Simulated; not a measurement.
## Cl_O in SiO2 (P3_221), charge +1

Wanted: the geometry of Cl_O at charge +1 in SiO2 (P3_221), and the states that it brings. We take a cell of 72 host atoms with 1 O taken out and 1 Cl put in.

Method: plane-wave PAW DFT, PBEsol, HSE06 and PBE0; relaxation and single points of a defect supercell at fixed charge in a uniform background.

This is a report of a sequence of runs, with most program output left out.

**1. Set-up**

The cell holds 72 atoms: 24 Si, 47 O and 1 Cl. Its edges and angles: a = 9.896 Å, b = 9.896 Å, c = 10.882 Å, α = 90.0°, β = 90.0°, γ = 120.0°. It derives from SiO2 (space group P3_221). Nearest the centre at fractional (0.294, 0.427, 0.441): Cl5 at 0.00 Å, Si11 at 1.62 Å, Si21 at 1.62 Å, O17 at 2.63 Å, O7 at 2.64 Å, O25 at 2.64 Å, O27 at 2.65 Å, O4 at 2.67 Å. The cell carries charge +1.

Structure file:

Known beforehand: the electronic dielectric constant, (2.49, 2.49, 2.52), and the static one, (4.63, 4.63, 4.85), from a response run on this crystal (DFPT, PBEsol) at that run's own cell.

The cell's shortest repeat is 9.9 Å.

**2. Relaxing the atoms, PBEsol**

Each atom starts 0.05 Å or so off its site in a random direction. Forces are taken at one point at (¼, ¼, ¼). The cell holds 1 electron fewer than the neutral one, with a uniform background that keeps it neutral on the whole.

Input file qp1.relax/input.yaml:

```yaml
crystal:
  lattice:
    - [4.94823701, 0.0, 0.0]
    - [-2.4741185, 4.28529895, 0.0]
    - [0.0, 0.0, 5.44124108]
  atoms:
    - { symbol: Si, position: [0.0, 0.470263, 0.333333] }
    - { symbol: Si, position: [0.529737, 0.529737, 0.0] }
    - { symbol: Si, position: [0.470263, 0.0, 0.666667] }
    - { symbol: O, position: [0.145358, 0.732865, 0.547981] }
    - { symbol: O, position: [0.587508, 0.854642, 0.881314] }
    - { symbol: O, position: [0.267135, 0.412492, 0.214648] }
    - { symbol: O, position: [0.412492, 0.267135, 0.785352] }
    - { symbol: O, position: [0.854642, 0.587508, 0.118686] }
    - { symbol: O, position: [0.732865, 0.145358, 0.452019] }
  supercell: [2, 2, 2]
  defects: [{ substitution: { at: 4, symbol: Cl } }]
total_charge: 1
basis:
  ecutwfc: 420
  xc_grid: 2
hamiltonian:
  xc: pbesol
  pseudopotentials: { kind: paw, paw: { folder: soft_1 }, xc_functional: pbe }
kpoints:
  mp_grid: { grid: [1, 1, 1], shift: [0.25, 0.25, 0.25] }
scf:
  occupations: { method: fixed }
  max_iter: 100
output:
  forces: true
  charged_corrections:
    epsilon: [2.49, 2.49, 2.52]
    static_epsilon: [4.63, 4.63, 4.85]
    defect_position: [0.293754, 0.427321, 0.440657]
relax:
  f_tol: 0.02
  max_steps: 60
  random_displacement: { amplitude: 0.05, seed: 6291 }
checkpoint:
  write: "../qp1.relax.run"
  compress: false
  write_wavefunctions: true
  write_every: 100000
```

Run with:

```console
$ dft run input.yaml --threads 8 --pin off --max-ram 18841MiB --backend cpu --events-out ev --progress --plain --runs-dir out
```

It took 53 s on 8 threads of Arm Neoverse V1, shared host; peak memory 1.6 GiB.

The steps of the relaxation:

```tsv
step	energy less that of the first step (eV)	largest force component (eV/Å)
1	0.0000	19.3942
2	-7.7203	6.8762
3	-10.3571	1.7355
4	-10.8762	0.5384
5	-10.9386	0.2858
6	-10.9755	0.0920
7	-10.9793	0.0235
8	-10.9801	0.0102
```

The atoms that moved most (Å, from the sites as typed, ahead of the random displacement, the mean shift of all atoms taken out):

```tsv
atom	dx	dy	dz	length
Cl5	0.393	0.347	0.074	0.529
Si21	-0.218	0.160	-0.231	0.355
Si11	0.110	-0.277	0.121	0.322
O17	0.115	-0.291	0.036	0.315
O27	-0.186	0.090	-0.197	0.285
O32	-0.182	-0.005	0.141	0.230
O18	0.135	-0.104	0.135	0.217
Si46	0.141	-0.134	0.092	0.215
```

The largest force component ends at 0.0102 eV/Å, within the tolerance of 0.02 eV/Å. The energy fell by 10.98 eV, counted from the randomly displaced start.

Neighbours of Cl5 at the end:

```tsv
atom	distance (Å)
Si11	2.146
Si21	2.182
O17	2.768
O27	2.847
O25	2.894
O7	2.988
O15	3.026
O4	3.085
O61	3.092
O69	3.124
O35	3.144
```

**3. Geometry, HSE06**

A change of functional changes the forces, most of all where a carrier localises, so the structure is relaxed again under HSE06.

The sampling is now the zone centre alone.

Input file qp1.hrelax/input.yaml:

```yaml
crystal:
  checkpoint: "../qp1.relax.run"
  host: checkpoint
total_charge: 1
basis:
  ecutwfc: 420
  xc_grid: 2
hamiltonian:
  xc: hse06
  pseudopotentials: { kind: paw, paw: { folder: soft_1 } }
kpoints:
  mp_grid: { grid: [1, 1, 1] }
scf:
  occupations: { method: fixed }
  max_iter: 100
output:
  forces: true
  charged_corrections:
    epsilon: [2.49, 2.49, 2.52]
    static_epsilon: [4.63, 4.63, 4.85]
    defect_position: [0.293754, 0.427321, 0.440657]
relax:
  f_tol: 0.03
  max_steps: 40
  escape_saddle: false
checkpoint:
  read: "../qp1.relax.run"
  write: "../qp1.hrelax.run"
  compress: false
  write_wavefunctions: true
  write_every: 100000
```

It took 5 min on 8 threads; peak memory 2.2 GiB.

Step by step:

```tsv
step	energy less that of the first step (eV)	largest force component (eV/Å)
1	0.0000	0.2738
2	-0.0700	0.2085
3	-0.1598	0.5807
4	-0.1949	0.0566
5	-0.1949	0.0558
6	-0.1955	0.0956
7	-0.1971	0.0081
8	-0.1971	0.0088
```

The atoms that moved most (Å):

```tsv
atom	dx	dy	dz	length
O18	0.031	0.035	0.049	0.068
O31	0.028	0.044	-0.040	0.066
O72	0.012	0.049	0.037	0.062
O49	0.028	0.032	-0.043	0.061
O17	-0.032	-0.035	0.035	0.059
O23	0.018	-0.040	-0.038	0.058
O25	0.027	-0.037	0.030	0.054
O52	0.023	-0.030	0.037	0.053
```

The largest force component ends at 0.0088 eV/Å, within the tolerance of 0.03 eV/Å. The energy fell by 0.20 eV.

Neighbours of Cl5 at the end:

```tsv
atom	distance (Å)
Si11	2.140
Si21	2.171
O17	2.760
O27	2.829
O25	2.881
O7	2.974
O15	3.007
O4	3.065
O61	3.093
```

**4. Levels and charges at this geometry**

This run also reports how far each state near the gap is spread.

Input file qp1.hyb/input.yaml:

```yaml
crystal:
  checkpoint: "../qp1.hrelax.run"
  host: checkpoint
total_charge: 1
basis:
  ecutwfc: 420
  xc_grid: 2
hamiltonian:
  xc: hse06
  pseudopotentials: { kind: paw, paw: { folder: soft_1 } }
kpoints:
  mp_grid: { grid: [1, 1, 1] }
scf:
  occupations: { method: fixed }
  max_iter: 100
output:
  forces: true
  charged_corrections:
    epsilon: [2.49, 2.49, 2.52]
    static_epsilon: [4.63, 4.63, 4.85]
    defect_position: [0.293754, 0.427321, 0.440657]
  eigenvalues: true
  eigenstates: { localisation: true }
  populations: true
checkpoint:
  read: "../qp1.hrelax.run"
  write: "../qp1.hyb.run"
  compress: false
  write_wavefunctions: false
  write_every: 100000
```

Wall time 40 s (8 threads); peak memory 2.3 GiB.

From eigenstates.tsv, first k-point; energies on the run's zero. The participation number counts the atoms that a state is spread over, of 72; bands count from 0.

```tsv
spin	band	energy (eV)	occupation	participation	largest share on	share
both	186	1.000	2.00	29.9	O24	0.06
both	187	1.056	2.00	26.7	O61	0.08
both	188	1.074	2.00	32.4	O61	0.06
both	189	1.139	2.00	28.0	O70	0.07
both	190	1.157	2.00	24.5	O68	0.10
both	191	1.177	2.00	29.6	O36	0.06
both	192	8.792	0.00	57.2	Cl5	0.04
both	193	9.855	0.00	5.7	Cl5	0.31
both	194	10.065	0.00	6.5	Si21	0.28
both	195	10.681	0.00	31.5	Si11	0.08
both	196	10.813	0.00	39.1	Si21	0.06
```

Under HSE06 at the zone centre alone, the highest filled state is spread over 30 of 72 atoms, and the lowest empty one, 7.61 eV above it, is spread over 57 of 72 atoms.

Löwdin populations of the atoms near the centre, and their excess over far atoms of the same element, which can also hold differences between inequivalent host sites (the log counts sites from 0):

```tsv
atom	distance from the centre (Å)	electrons	excess
Cl5	0.53	7.019	-
Si21	1.96	2.287	0.091
Si11	1.96	2.289	0.093
O4	2.65	6.763	-0.021
O15	2.70	6.766	-0.018
O7	2.71	6.764	-0.020
O25	2.73	6.767	-0.016
O27	2.86	6.772	-0.012
```

**5. Single point**

The energy is taken again at one point at (¼, ¼, ¼), on the same structure.

The sampling is now one point at (¼, ¼, ¼).

qp1.hybq/input.yaml, as its differences from qp1.hyb/input.yaml of step 4:

```diff
@@ -11,3 +11,3 @@
 kpoints:
-  mp_grid: { grid: [1, 1, 1] }
+  mp_grid: { grid: [1, 1, 1], shift: [0.25, 0.25, 0.25] }
 scf:
@@ -22,7 +22,5 @@
   eigenvalues: true
-  eigenstates: { localisation: true }
-  populations: true
 checkpoint:
   read: "../qp1.hrelax.run"
-  write: "../qp1.hyb.run"
+  write: "../qp1.hybq.run"
   compress: false
```

The job ended after 2.6 min (8 threads; peak memory 2.8 GiB; 20 min of CPU time).

Under HSE06 at one point at (¼, ¼, ¼) the largest force component on this structure is 0.02 eV/Å. Filled and empty levels lie 8.32 eV apart.

**6. Single point on the relaxed structure, PBE0**

PBE0 on the same structure is run to see how far the result rests on the functional; the sampling changes too, to the zone centre alone, so differences hold both changes.

The sampling is now the zone centre alone.

qp1.hyb2/input.yaml, as its differences from qp1.hybq/input.yaml of step 5:

```diff
@@ -8,6 +8,6 @@
 hamiltonian:
-  xc: hse06
+  xc: pbe0
   pseudopotentials: { kind: paw, paw: { folder: soft_1 } }
 kpoints:
-  mp_grid: { grid: [1, 1, 1], shift: [0.25, 0.25, 0.25] }
+  mp_grid: { grid: [1, 1, 1] }
 scf:
@@ -24,3 +24,3 @@
   read: "../qp1.hrelax.run"
-  write: "../qp1.hybq.run"
+  write: "../qp1.hyb2.run"
   compress: false
```

It took 52 s on 8 threads; peak memory 2.3 GiB.

Under PBE0 at the zone centre alone the largest force component on this structure is 0.01 eV/Å. Filled and empty levels lie 8.39 eV apart, against 7.61 eV under HSE06 at the same k-points.

**7. Outcome**

* charge: +1
* total moment: none, the run has no spin polarisation
* energy gained in the first finished relaxation of this state as set up: 10.98 eV, from the randomly displaced start
* largest displacement from the ideal sites (HSE06): 0.52 Å, counted against the far atoms
* neighbours of Cl5 (HSE06): Si 2.14, Si 2.17, O 2.76, O 2.83, O 2.88, O 2.97, O 3.01 Å
* move of Cl5 off its site: 0.52 Å
* highest filled state at the first k-point: spread over 30 of 72 atoms
* lowest empty state at the first k-point: 7.61 eV above it, spread over 57 of 72 atoms

At charge +1 the cell relaxes by 10.98 eV from its start (a figure that depends in part on that start) in its first finished relaxation; after the last one (HSE06) atoms stand up to 0.52 Å from the ideal sites; at the first k-point the highest filled state is spread over 30 of 72 atoms and the lowest empty one lies 7.61 eV above it. The energy fell by 10.980 eV from the randomly displaced start; against the sites as typed, Cl5 ends farthest off, by 0.53 Å, once the mean shift is taken out. Under HSE06, from the first step to the last the energy fell by 0.197 eV, and the largest move was 0.07 Å (O18). Limits: sampling at the zone centre alone can move energies of charged and open-shell states by tenths of an eV or more in cells of this size; the structures are those of HSE06.

[Logs are printed without paths, hosts, clocks, repeated set-up lines and the standing remarks that a program may print on its own settings, such as how far it seeks lower states.]

[Hosts, paths, dates, database ids (printed as entryN), source tags and the programs' standing remarks are cut or masked in the printed files.]

[A defect's name tells the site on which it was built; relaxed atoms can leave that site.]

[For some hosts the program warned that the k-mesh of the response run may be too coarse for force constants and the static dielectric constant; such warnings are not shown here.]
